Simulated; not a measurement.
## From PBE to G0W0: SiC (P6_3mc)

Wanted: the fundamental gap of SiC (P6_3mc) with a many-body correction, and what it costs.

Calculated with an electronic-structure code; PBE, then G0W0 on it, plane waves, PAW.

**The experiments to reproduce.**

- Gap 3.26 eV: band gap of pure 4H-SiC, stated as experimental; bulk crystal (pure 4H-SiC, measurement details not given) (quoted in “IBIL Measurement and Optical Simulation of the DI Center in 4H-SiC”, 2023, pmc:10096426).

- Gap 3.2 eV: experimental band gap quoted from earlier work; bulk crystal (quoted in “Local vibrational modes of Si vacancy spin qubits in SiC”, 2020, arxiv:2002.00067).

- Gap 3.285 eV: band gap at low temperature, quoted from earlier experiments; bulk crystal (quoted in “Excitation properties of the divacancy in 4H-SiC”, 2018, arxiv:1804.01167).

Most raw output is cut from this account.

**1. The starting structure**

It takes space group P6_3mc (No. 186, hexagonal). The conventional cell has a = 3.076 Å, b = 3.076 Å, c = 10.071 Å, α = 90.00°, β = 90.00°, γ = 120.00°. Si has 4 C at 1.88 to 1.89 Å nearest. Nearest to Si lie 4 C at 1.88 to 1.89 Å. Nearest to C lie 4 Si at 1.88 to 1.89 Å. Nearest to C lie 4 Si at 1.88 to 1.89 Å. Farther neighbours are not listed.

The cell and positions are those that the Materials Project relaxed with its own functionals (PBE, PBE+U or r2SCAN), kept fixed. The default PAW set here is soft_2. Its files were made with PBE.

**2. Bands along the symmetry lines**

The cheap functional maps the bands first; the places of the edges decide which points the dearer methods must see.

This step: DFT, PBE, plane waves, PAW.

input.yaml

```yaml
crystal:
  lattice:
    - [3.0756941497, 0.0, 0.0]
    - [-1.5378470748, 2.6636292679, 0.0]
    - [0.0, 0.0, 10.07064648]
  atoms:
    - { symbol: Si, position: [0.66666667, 0.33333333, 0.93784198] }
    - { symbol: Si, position: [0.33333333, 0.66666667, 0.43784198] }
    - { symbol: Si, position: [0.0, 0.0, 0.68789438] }
    - { symbol: Si, position: [0.0, 0.0, 0.18789438] }
    - { symbol: C, position: [0.66666667, 0.33333333, 0.74980259] }
    - { symbol: C, position: [0.33333333, 0.66666667, 0.24980259] }
    - { symbol: C, position: [0.0, 0.0, 0.50046005] }
    - { symbol: C, position: [0.0, 0.0, 0.00046005] }
kpoints:
  mp_grid: { grid: [12, 12, 2] }
  band_path:
    path:
      - [[0.0, 0.0, 0.0], [0.5, 0.0, 0.0], [0.33333333, 0.33333333, 0.0], [0.0, 0.0, 0.0], [0.0, 0.0, 0.5], [0.5, 0.0, 0.5], [0.33333333, 0.33333333, 0.5], [0.0, 0.0, 0.5]]
      - [[0.5, 0.0, 0.5], [0.5, 0.0, 0.0]]
      - [[0.33333333, 0.33333333, 0.5], [0.33333333, 0.33333333, 0.0]]
    npoints: 10
hamiltonian:
  xc: pbe
scf:
  occupations: { method: fermi_dirac, width: 0.02 }
  n_extra_bands: 6
output:
  eigenvalues: true
  write_density: true
  write_potential: true
  elf: true
  volumetric_format: npy
```

Run with:

```console
$ dft run input.yaml --threads 3 --pin off --max-ram 92160MiB --backend cuda --events-out ev --progress --plain --runs-dir out --devices 1 --max-vram 13GiB  # rebuilt from the run's record
```

Elapsed: 3.3 s, on 1 × NVIDIA H100 80GB HBM3 (shared by 6 runs) with 3 threads of AMD EPYC 7R13 (Zen 3), shared host; peak memory 0.92 GiB.

Numbers from this step:

```
filled bands         : 16
gap                  : 2.227 eV
valence top at       : Γ
conduction bottom at : M
least direct gap     : 3.350 eV
```

The gap is indirect, with the least direct gap 1.12 eV higher.

The electronic bands at the labelled points (eV, zero at the top of the highest nominally filled band):

```
    point  band 13  band 14  band 15  band 16  band 17  band 18  band 19  band 20
        Γ    -0.58    -0.05     0.00     0.00     5.11     5.69     6.30     6.33
  halfway    -1.67    -1.63    -0.83    -0.55     3.79     4.30     5.08     6.13
        M    -2.36    -2.22    -1.58    -1.12     2.23     2.36     4.23     4.76
  halfway    -3.20    -2.57    -1.92    -1.85     3.15     3.99     4.73     6.09
        K    -4.00    -2.87    -2.87    -1.67     3.98     3.98     5.19     5.60
  halfway    -2.50    -2.08    -1.56    -0.93     4.70     4.93     5.29     6.34
        Γ    -0.58    -0.05     0.00     0.00     5.11     5.69     6.30     6.33
  halfway    -0.41    -0.41    -0.06    -0.06     5.16     5.54     6.52     6.57
        A    -0.21    -0.21    -0.21    -0.21     5.32     5.32     6.78     6.78
  halfway    -1.27    -1.27    -0.92    -0.92     3.96     3.96     5.57     5.57
        L    -2.50    -2.50    -1.55    -1.55     2.64     2.64     4.22     4.22
  halfway    -3.23    -3.23    -2.04    -2.04     3.53     3.53     5.50     5.50
        H    -2.75    -2.75    -2.45    -2.45     3.24     3.24     6.69     6.69
  halfway    -2.15    -2.15    -1.04    -1.04     4.95     4.95     5.53     5.53
        A    -0.21    -0.21    -0.21    -0.21     5.32     5.32     6.78     6.78
jump to L    -2.50    -2.50    -1.55    -1.55     2.64     2.64     4.22     4.22
  halfway    -2.49    -1.96    -1.89    -1.24     2.46     2.47     4.03     4.79
        M    -2.36    -2.22    -1.58    -1.12     2.23     2.36     4.23     4.76
jump to H    -2.75    -2.75    -2.45    -2.45     3.24     3.24     6.69     6.69
  halfway    -3.58    -2.64    -2.64    -1.99     3.55     3.55     5.62     6.19
        K    -4.00    -2.87    -2.87    -1.67     3.98     3.98     5.19     5.60
```

Valence density in the ac plane at fractional y = 0.000, with atoms of Si and C within 0.2 Å of it. It is the smooth field of the valence electrons, not physical close to the nuclei.

Ten even steps from '_' (0.1 e/Å³) to '@' (1.8 e/Å³), each cell a mean:
```
@@%%%%**==::::......::::==**%%%%
==----::::..............::::----
________________________________
________________________________
__________..............________
__........::::::::::::::........
____..::::::::::::::::::::::..__
______......................____
..........______________........
====--::..______________..::--==
%%##**==::..__________..::==**##
@@@@%%**==::....__....::==**%%@@
%%%%##**==::::......::::==**##%%
====--::::..............::::--==
________________________________
________________________________
__________..............________
__........::::::::::::::........
____..::::::::::::::::::::::..__
______......................____
..........______________........
====--::..______________..::--==
%%##**--::..__________..::--**##
@@@@%%**==::....__....::==**%%@@
```
Columns run along a (3.1 Å), rows up along c (10.1 Å). Atoms in or near the plane, at fractional coordinates: Si at (0.00, 0.69), Si at (0.00, 0.19), C at (0.00, 0.50), C at (0.00, 0.00).

ELF in the ac plane at fractional y = 0.000, with atoms of Si and C within 0.2 Å of it. It is the smooth field of the valence electrons, not physical close to the nuclei.

Values, 24 rows by 16 columns, each cell a mean:
```
0.27 0.40 0.67 0.82 0.85 0.83 0.71 0.49 0.37 0.49 0.71 0.83 0.85 0.82 0.67 0.40
0.63 0.66 0.71 0.74 0.74 0.69 0.56 0.38 0.29 0.38 0.56 0.69 0.74 0.74 0.71 0.66
0.32 0.32 0.33 0.33 0.33 0.33 0.31 0.30 0.29 0.30 0.31 0.33 0.33 0.33 0.33 0.32
0.07 0.07 0.09 0.12 0.17 0.24 0.34 0.41 0.44 0.41 0.34 0.24 0.17 0.12 0.09 0.07
0.15 0.17 0.22 0.29 0.37 0.45 0.51 0.54 0.55 0.54 0.51 0.45 0.37 0.29 0.22 0.17
0.18 0.24 0.41 0.59 0.68 0.71 0.69 0.66 0.64 0.66 0.69 0.70 0.68 0.59 0.41 0.24
0.20 0.18 0.30 0.59 0.78 0.81 0.78 0.72 0.70 0.72 0.78 0.81 0.78 0.59 0.31 0.18
0.38 0.24 0.16 0.33 0.57 0.67 0.65 0.60 0.57 0.60 0.65 0.67 0.56 0.33 0.16 0.24
0.57 0.54 0.47 0.42 0.38 0.33 0.27 0.22 0.20 0.22 0.27 0.33 0.38 0.42 0.47 0.54
0.92 0.91 0.86 0.75 0.56 0.33 0.17 0.08 0.06 0.08 0.17 0.33 0.56 0.75 0.86 0.91
0.72 0.74 0.77 0.76 0.68 0.54 0.34 0.18 0.13 0.18 0.34 0.54 0.68 0.76 0.77 0.74
0.09 0.19 0.52 0.74 0.78 0.74 0.59 0.38 0.29 0.38 0.59 0.74 0.78 0.74 0.52 0.19
0.28 0.40 0.66 0.82 0.85 0.83 0.71 0.48 0.37 0.48 0.71 0.83 0.85 0.82 0.66 0.40
0.62 0.65 0.71 0.74 0.74 0.69 0.56 0.38 0.29 0.38 0.56 0.69 0.74 0.74 0.71 0.65
0.32 0.32 0.33 0.33 0.33 0.33 0.31 0.30 0.29 0.30 0.31 0.33 0.33 0.33 0.33 0.32
0.07 0.07 0.08 0.11 0.16 0.24 0.33 0.41 0.45 0.41 0.33 0.24 0.16 0.11 0.08 0.07
0.15 0.17 0.22 0.29 0.38 0.45 0.51 0.54 0.55 0.54 0.51 0.45 0.38 0.29 0.22 0.17
0.18 0.24 0.41 0.59 0.69 0.71 0.69 0.66 0.64 0.66 0.69 0.71 0.69 0.59 0.41 0.24
0.21 0.18 0.31 0.59 0.77 0.81 0.78 0.72 0.70 0.72 0.78 0.81 0.78 0.59 0.30 0.18
0.38 0.24 0.17 0.34 0.56 0.66 0.64 0.59 0.56 0.59 0.64 0.66 0.56 0.34 0.17 0.24
0.57 0.54 0.47 0.42 0.39 0.34 0.28 0.23 0.21 0.23 0.28 0.34 0.39 0.42 0.47 0.54
0.91 0.90 0.85 0.74 0.56 0.34 0.17 0.09 0.06 0.09 0.17 0.34 0.56 0.74 0.85 0.90
0.73 0.75 0.78 0.76 0.68 0.53 0.33 0.17 0.13 0.17 0.33 0.53 0.68 0.76 0.78 0.75
0.08 0.17 0.50 0.74 0.78 0.74 0.59 0.38 0.29 0.38 0.59 0.74 0.78 0.74 0.50 0.17
```
Columns run along a (3.1 Å), rows up along c (10.1 Å). Atoms in or near the plane, at fractional coordinates: Si at (0.00, 0.69), Si at (0.00, 0.19), C at (0.00, 0.50), C at (0.00, 0.00).

**3. G0W0 on the 9×9×2 mesh**

G0W0 replaces the xc potential by the self-energy, built once from these orbitals. Only a window of levels is corrected, while the sums run over the empty bands that the input names. This step takes hard PAW files.

This step: G0W0 on PBE, plane waves, PAW.

input.yaml

```yaml
crystal:
  lattice:
    - [3.0756941497, 0.0, 0.0]
    - [-1.5378470748, 2.6636292679, 0.0]
    - [0.0, 0.0, 10.07064648]
  atoms:
    - { symbol: Si, position: [0.66666667, 0.33333333, 0.93784198] }
    - { symbol: Si, position: [0.33333333, 0.66666667, 0.43784198] }
    - { symbol: Si, position: [0.0, 0.0, 0.68789438] }
    - { symbol: Si, position: [0.0, 0.0, 0.18789438] }
    - { symbol: C, position: [0.66666667, 0.33333333, 0.74980259] }
    - { symbol: C, position: [0.33333333, 0.66666667, 0.24980259] }
    - { symbol: C, position: [0.0, 0.0, 0.50046005] }
    - { symbol: C, position: [0.0, 0.0, 0.00046005] }
kpoints:
  mp_grid: { grid: [9, 9, 2] }
hamiltonian:
  xc: pbe
  pseudopotentials: { kind: paw, source: dft }
scf:
  occupations: { method: fixed }
gw:
  n_empty_bands: 831
  ecut_chi: 270.0
  qp_bands: [v2, c2]
  qp_kpoints: band_edges
  screening: { model: contour_deformation }
```

Wall time 1.9 min (1 × NVIDIA H100 80GB HBM3 (shared by 6 runs) with 3 threads); peak memory 5.1 GiB.

This step gave:

- bands summed: 847
- RPA ε∞ on this mesh (eigenvalues): 6.644, 6.644, 6.925
- plane waves in the screening matrix: 813
- q-points in the mesh: 162
- G0W0 gap on the mesh: 3.318 eV
- k of the valence top: 0, 0, 0
- k of the conduction bottom: 0, 0.4444, 0
- starting gap on the mesh: 2.340 eV
- Z at the valence top: 0.7881
- Z at the conduction bottom: 0.8146
- least direct G0W0 gap on the computed points: 4.507 eV

The gap on the mesh goes from 2.34 eV to 3.32 eV, a correction of +0.98 eV. Between the two edge states, bare exchange in place of the xc potential would open the gap by 6.92 eV, and correlation takes back 5.94 eV. The start differs from the 2.23 eV found before because this mesh misses an edge (the files differ too).

Limits: finite bands, cutoff and mesh. v1 is the top filled band, c1 the lowest empty one. The levels before and after the correction (eV, zero at the valence-band top of each column):

```
           conduction bottom  valence top
Kohn-Sham               2.34         0.00
     G0W0               3.32         0.00
```

```
                    level  occupation  energy (eV)
Kohn-Sham         Γ v2-v1           2        0.000
Kohn-Sham            Γ c1           0        5.107
Kohn-Sham            Γ c2           0        5.685
Kohn-Sham  (0 0.444 0) v2           2       -1.599
Kohn-Sham  (0 0.444 0) v1           2       -1.093
Kohn-Sham  (0 0.444 0) c1           0        2.340
Kohn-Sham  (0 0.444 0) c2           0        2.442
     G0W0         Γ v2-v1           2        0.000
     G0W0            Γ c1           0        6.263
     G0W0            Γ c2           0        6.848
     G0W0  (0 0.444 0) v2           2       -1.712
     G0W0  (0 0.444 0) v1           2       -1.189
     G0W0  (0 0.444 0) c1           0        3.318
     G0W0  (0 0.444 0) c2           0        3.437
```

How the two edges are built up, in eV (the quasiparticle level is the starting level plus Σx plus Σc less Vxc):

```
 run               edge  start      Σx     Σc     Vxc     Z     QP
G0W0        valence top   9.61  -18.25   1.72  -15.75  0.79   8.83
G0W0  conduction bottom  11.95   -7.41  -4.22  -11.82  0.81  12.15
```

The mesh misses an edge: the PBE gap is 2.34 eV on it and 2.23 eV over path and its own mesh together. Taking the shift of +0.98 eV as rigid gives 3.20 eV for the zone.

**4. Summary of results**

| Property | Result |
| --- | --- |
| PBE gap | 2.23 eV, indirect |
| G0W0 gap on the mesh | 3.32 eV, from k = Γ to k = (0.000, 0.444, 0.000) |
| G0W0 gap over the zone (rigid shift) | 3.20 eV |
| GW settings | 9×9×2 mesh, 831 empty bands, screening to 270 eV, hard PAW files |
| known limits | not at the basis limit |

In words: G0W0 changes the gap by +0.98 eV, from 2.34 eV to 3.32 eV on the mesh: the valence edge shifts by −0.78 eV and the conduction edge by +0.20 eV on the run's own scale. Z is 0.79 and 0.81 at the edges, as usual for well-defined quasiparticles. The GW step took 1.9 min, about 34 times the 3.3 s of the PBE step. The run is at finite bands, cutoff and mesh; with a second rung (506 bands and 190 eV gave 3.26 eV, 847 bands and 270 eV 3.32 eV), a line in one over the bands estimates the limit at 3.40 eV on this mesh. Against experiment, by G0W0@PBE: the gap of 3.20 eV lies −0.06 eV from the measured 3.26 eV (kind not stated, quoted 2023); the gap of 3.20 eV lies +0.005 eV from the measured 3.2 eV (kind not stated, quoted 2020); the gap of 3.20 eV lies −0.08 eV from the measured 3.285 eV (kind not stated, quoted 2018). The step to the limit would move the fundamental gap by +0.09 eV. The calculation has static nuclei and no excitons; a measured gap holds zero-point and thermal motion, which mostly lowers it.

[Paths, hosts, dates, memory and timing lines, banners, echoed tables and standing remarks are left out of the program output.]

[Logs are printed without paths, hosts, clocks, repeated set-up lines and the standing remarks that a program may print on its own settings, such as how far it seeks lower states.]

[Runs of the session that timed out or met a known fault of the program may be left out.]

[Cells called generated may have been cut or substituted from an entry of the Crystallography Open Database or the Materials Project.]

[Hosts, paths, dates, database ids (printed as entryN), source tags and the programs' standing remarks are cut or masked in the printed files.]
